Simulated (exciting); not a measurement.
# Electron–core-hole interaction in the F K spectrum of BaF2 (Frankdicksonite), part 3 of 3

Wanted: the near-edge spectrum and the bound core excitons at the F K edge of BaF2 (Frankdicksonite).

exciting sodium; X-ray absorption, core-level Bethe-Salpeter equation, exchange and statically screened direct term, Tamm-Dancoff, all-electron LAPW+lo LDA.

So far. Step 6 (Exchange alone): Maxima (height): 1.2 eV (0.27), 3.7 eV (0.32), 5.2 eV (0.70), 16.0 eV (0.27) and 23.5 eV (0.34); 2 lower ones aren't listed. The spectrum differs from the independent-particle run by 1 % r.m.s. Step 7 (Direct term alone): Maxima (height): -1.3 eV (1.02), 1.3 eV (0.83), 12.8 eV (0.19), 20.0 eV (0.25) and 23.4 eV (0.19); 3 lower ones aren't listed. Against the singlet run the r.m.s. difference is 2 %.

### 9. Another input

In this try the input is made faulty on purpose, to show what that does.

Input file input.xml:

```
<input>
  <title>BaF2</title>
  <structure speciespath="." autormt="false" epslat="1.0e-5">
    <crystal>
      <basevect>0.0000000000 5.8582454716 5.8582454716</basevect>
      <basevect>5.8582454716 0.0000000000 5.8582454716</basevect>
      <basevect>5.8582454716 5.8582454716 0.0000000000</basevect>
    </crystal>
    <species speciesfile="Ba.xml" rmt="2.464">
      <atom coord="0.0000000000 0.0000000000 0.0000000000"/>
    </species>
    <species speciesfile="F.xml" rmt="2.300">
      <atom coord="0.7500000000 0.7500000000 0.7500000000"/>
      <atom coord="0.2500000000 0.2500000000 0.2500000000"/>
    </species>
  </structure>
  <groundstate do="skip" xctype="LDA_PW" ngridk="4 4 4" rgkmax="7" gmaxvr="14" nempty="8" swidth="0.001" maxscl="100" epsengy="1e-5"/>
  <xs xstype="BSE" ngridk="4 4 4" ngridq="4 4 4" vkloff="0.097 0.273 0.493" rgkmax="7" nempty="38" gqmax="3" lmaxapwwf="5" lmaxemat="2" broad="0.01654" tevout="true">
    <energywindow intv="23.545 25.162" points="439"/>
    <screening screentype="full" nempty="8"/>
    <BSE xas="true" xasspecies="2" xasatom="1" xasedge="K" bsetype="singlet" nstlxas="1 34"/>
    <qpointset>
      <qpoint>0 0 0</qpoint>
    </qpointset>
    <plan>
      <doonly task="scrgeneigvec"/>
      <doonly task="scrwritepmat"/>
      <doonly task="screen"/>
      <doonly task="scrcoulint"/>
    </plan>
  </xs>
</input>
```

Input file input.xml for the last start (plan only):

```
  <plan>
    <doonly task="bse"/>
  </plan>
```

On the command line:

```
OMP_NUM_THREADS=1 mpirun -n 2 exciting
OMP_NUM_THREADS=2 exciting
```

Numbers of over 12 decimals in the logs are rounded to 6 here.

Log:

```text
| EXCITING SODIUM started for task scrgeneigvec ( 401)                         =
One-shot GS runs for BSE calculations
One-shot GS runs for k+qmt/2 grids
Info(xsgeneigvec): Generating eigenvectors for Q-point      1
Using screening GS parameters.
Info(xsgeneigvec): Generation of eigenvectors finished
| EXCITING SODIUM started for task scrwritepmat ( 420)                         =
Info(writepmatxs): Momentum matrix elements finished
Info(scrwritepmat): Momentum matrix elements for screening finished
| EXCITING SODIUM started for task screen ( 430)                               =
[...]
Info(setup_bse_block): Setting up RR part of hamiltonian
Info(setup_bse_block): Singlet spin state
Info(bse): Diagonalizing RR Hamiltonian (TDA)
Info(bse): Invoking Lapack routine ZHEEVR
      4352 eigen solutions found in the interval:
         i1=       1 i2=    4352
Info(bse): Writing excition energies and oscillator strengths to text file.
Info(makespectrum_dist): Making spectrum using formula for coupling with time reversed AR basis.
Info(makespectrum_dist): Using formalism for vanishing momentum transfer.
Info(writederived): Writing quantities derived from the macroscopic dielectric function.
Info(bselauncher): Spectrum finished for iqmt=  1
Info(bselauncher): All done for BSE type singlet
```

Elapsed: 18 min, on 2 MPI ranks of Arm Neoverse N1, shared host.

The input has a fault: far too few empty states in the screening. Against the singlet run the r.m.s. difference is 41 %. Moving the earlier curve by -0.4 eV leaves 15 %. The highest maximum lies at -1.7 eV (1.27), against -1.3 eV (1.00). The first bright state moves from -1.32 to -1.70 eV. Too few states underscreen, so the attraction is too strong.

```csv
E (eV),first run,this run
-5.0,0.02,0.03
-4.0,0.04,0.06
-3.0,0.08,0.15
-2.0,0.31,0.88
-1.0,0.72,0.44
0.0,0.31,0.40
1.0,0.65,0.85
2.0,0.62,0.43
3.0,0.40,0.30
4.0,0.23,0.17
5.0,0.18,0.15
6.0,0.18,0.17
7.0,0.17,0.15
8.0,0.15,0.14
9.0,0.16,0.15
10.0,0.14,0.14
11.0,0.17,0.17
12.0,0.18,0.17
13.0,0.19,0.17
14.0,0.18,0.17
15.0,0.15,0.13
16.0,0.10,0.09
17.0,0.09,0.09
18.0,0.11,0.12
19.0,0.18,0.20
20.0,0.25,0.24
21.0,0.25,0.22
22.0,0.19,0.16
23.0,0.18,0.17
```

### 10. Coarser mesh

Changed against the first singlet run: k mesh from 4×4×4 to 2×2×2.

input.xml, as its differences from that of step 9:

```diff
@@ -17,5 +17,5 @@
   <groundstate do="skip" xctype="LDA_PW" ngridk="4 4 4" rgkmax="7" gmaxvr="14" nempty="8" swidth="0.001" maxscl="100" epsengy="1e-5"/>
-  <xs xstype="BSE" ngridk="4 4 4" ngridq="4 4 4" vkloff="0.097 0.273 0.493" rgkmax="7" nempty="38" gqmax="3" lmaxapwwf="5" lmaxemat="2" broad="0.01654" tevout="true">
+  <xs xstype="BSE" ngridk="2 2 2" ngridq="2 2 2" vkloff="0.097 0.273 0.493" rgkmax="7" nempty="38" gqmax="3" lmaxapwwf="5" lmaxemat="2" broad="0.01654" tevout="true">
     <energywindow intv="23.545 25.162" points="439"/>
-    <screening screentype="full" nempty="8"/>
+    <screening screentype="full" nempty="58"/>
     <BSE xas="true" xasspecies="2" xasatom="1" xasedge="K" bsetype="singlet" nstlxas="1 34"/>
@@ -25,2 +25,4 @@
     <plan>
+      <doonly task="xsgeneigvec"/>
+      <doonly task="writepmatxs"/>
       <doonly task="scrgeneigvec"/>
@@ -29,2 +31,3 @@
       <doonly task="scrcoulint"/>
+      <doonly task="exccoulint"/>
     </plan>
```

Input file input.xml for the last start (plan only):

```
  <plan>
    <doonly task="bse"/>
  </plan>
```

Log:

```text
| EXCITING SODIUM started for task xsgeneigvec ( 301)                          =
One-shot GS runs for BSE calculations
One-shot GS runs for k+qmt/2 grids
Info(xsgeneigvec): Generating eigenvectors for Q-point      1
Info(xsgeneigvec): Generation of eigenvectors finished
| EXCITING SODIUM started for task writepmatxs ( 320)                          =
Info(writepmatxs): Momentum matrix elements finished
| EXCITING SODIUM started for task scrgeneigvec ( 401)                         =
One-shot GS runs for BSE calculations
One-shot GS runs for k+qmt/2 grids
[...]
Info(setup_bse_block): Setting up RR part of hamiltonian
Info(setup_bse_block): Singlet spin state
Info(bse): Diagonalizing RR Hamiltonian (TDA)
Info(bse): Invoking Lapack routine ZHEEVR
       544 eigen solutions found in the interval:
         i1=       1 i2=     544
Info(bse): Writing excition energies and oscillator strengths to text file.
Info(makespectrum_dist): Making spectrum using formula for coupling with time reversed AR basis.
Info(makespectrum_dist): Using formalism for vanishing momentum transfer.
Info(writederived): Writing quantities derived from the macroscopic dielectric function.
Info(bselauncher): Spectrum finished for iqmt=  1
Info(bselauncher): All done for BSE type singlet
```

Run time: 3 min. Hardware: 2 MPI ranks.

These settings are cheaper. The spectrum differs from the singlet run by 17 % r.m.s. The highest maximum lies at -1.4 eV (0.92), against -1.3 eV (1.00). The first bright state moves from -1.32 to -1.42 eV. The lowest bare transition of this run lies at 0.89 eV, against 0.28. A coarse mesh samples few band energies, and it inflates the long-range part of the attraction.

```csv
E (eV),first run,this run
-5.0,0.02,0.02
-4.0,0.04,0.04
-3.0,0.08,0.08
-2.0,0.31,0.32
-1.0,0.72,0.65
0.0,0.31,0.30
1.0,0.65,0.66
2.0,0.62,0.69
3.0,0.40,0.33
4.0,0.23,0.21
5.0,0.18,0.20
6.0,0.18,0.19
7.0,0.17,0.15
8.0,0.15,0.20
9.0,0.16,0.14
10.0,0.14,0.16
11.0,0.17,0.19
12.0,0.18,0.20
13.0,0.19,0.20
14.0,0.18,0.21
15.0,0.15,0.12
16.0,0.10,0.09
17.0,0.09,0.09
18.0,0.11,0.13
19.0,0.18,0.18
20.0,0.25,0.26
21.0,0.25,0.27
22.0,0.19,0.18
23.0,0.18,0.25
```

### 11. The levels of theory side by side

```csv
level,curve passes 0.15 (eV),highest maximum (eV),its height
IP,0.5,5.2,0.71
RPA,0.6,5.2,0.70
direct only,-2.5,-1.3,1.02
singlet,-2.4,-1.3,1.00
```

```csv
E (eV),IP,RPA,direct only,singlet
-5.0,0.01,0.01,0.02,0.02
-4.0,0.01,0.01,0.04,0.04
-3.0,0.01,0.01,0.08,0.08
-2.0,0.02,0.02,0.33,0.31
-1.0,0.03,0.03,0.71,0.72
0.0,0.07,0.06,0.32,0.31
1.0,0.27,0.26,0.67,0.65
2.0,0.18,0.17,0.61,0.62
3.0,0.31,0.30,0.40,0.40
4.0,0.31,0.31,0.22,0.23
5.0,0.65,0.64,0.18,0.18
6.0,0.43,0.43,0.18,0.18
7.0,0.31,0.31,0.17,0.17
8.0,0.22,0.23,0.15,0.15
9.0,0.21,0.21,0.16,0.16
10.0,0.22,0.22,0.14,0.14
11.0,0.18,0.18,0.17,0.17
12.0,0.18,0.18,0.18,0.18
13.0,0.20,0.20,0.19,0.19
14.0,0.19,0.19,0.18,0.18
15.0,0.22,0.22,0.15,0.15
16.0,0.27,0.27,0.10,0.10
17.0,0.19,0.20,0.09,0.09
18.0,0.13,0.13,0.11,0.11
19.0,0.11,0.11,0.18,0.18
20.0,0.14,0.14,0.25,0.25
21.0,0.18,0.18,0.25,0.25
22.0,0.23,0.23,0.19,0.19
23.0,0.33,0.33,0.18,0.18
```

### 12. Results

| Property | Result |
| --- | --- |
| absorber and edge | F K, atom 2 |
| surroundings | 4 Ba at 2.68 Å (tetrahedral, site symmetry -43m) |
| first bright state | -1.32 eV from the Kohn–Sham onset, on this mesh |
| highest maximum | -1.3 eV |
| cost of the BSE run | 35 min on 2 MPI ranks of Arm Neoverse N1, shared host; the last task ran on as many threads |

Is a core exciton bound? Yes on this mesh: the first bright state (over 5 % of the brightest) lies at -1.32 eV from the Kohn–Sham onset and at -1.60 eV from the lowest bare transition of its own mesh. Changing the half width (eV) from 0.45 to 1.35 alters the spectrum by 33 % r.m.s. Exchange alone changes the independent-particle spectrum by 1.5 % r.m.s. Leaving exchange out of the full kernel changes the spectrum by 2 % r.m.s. Binding energies aren't converged on 64 k points, and fine structure above the first lines is partly noise of the mesh. The kernel cutoff is low for a compact core orbital, so the effect of exchange is a lower bound. The zero comes from the unshifted 4×4×4 ground-state mesh; it is exact only where the band minimum lies on that mesh. The Kohn–Sham onset, 653 eV, is no photon energy: the scale needs a rigid shift. No quasiparticle correction widens the gap or stretches the bands. Vibrations and energy-dependent lifetimes are left out. The structure is a published determination, not relaxed.

[Banner, clock and machine lines of the logs are left out without a mark of their own.]

[Logs are printed without paths, hosts, clocks, repeated set-up lines and the standing remarks that a program may print on its own settings, such as how far it seeks lower states.]

[Hosts, paths, dates, database ids (printed as entryN), source tags and the programs' standing remarks are cut or masked in the printed files.]
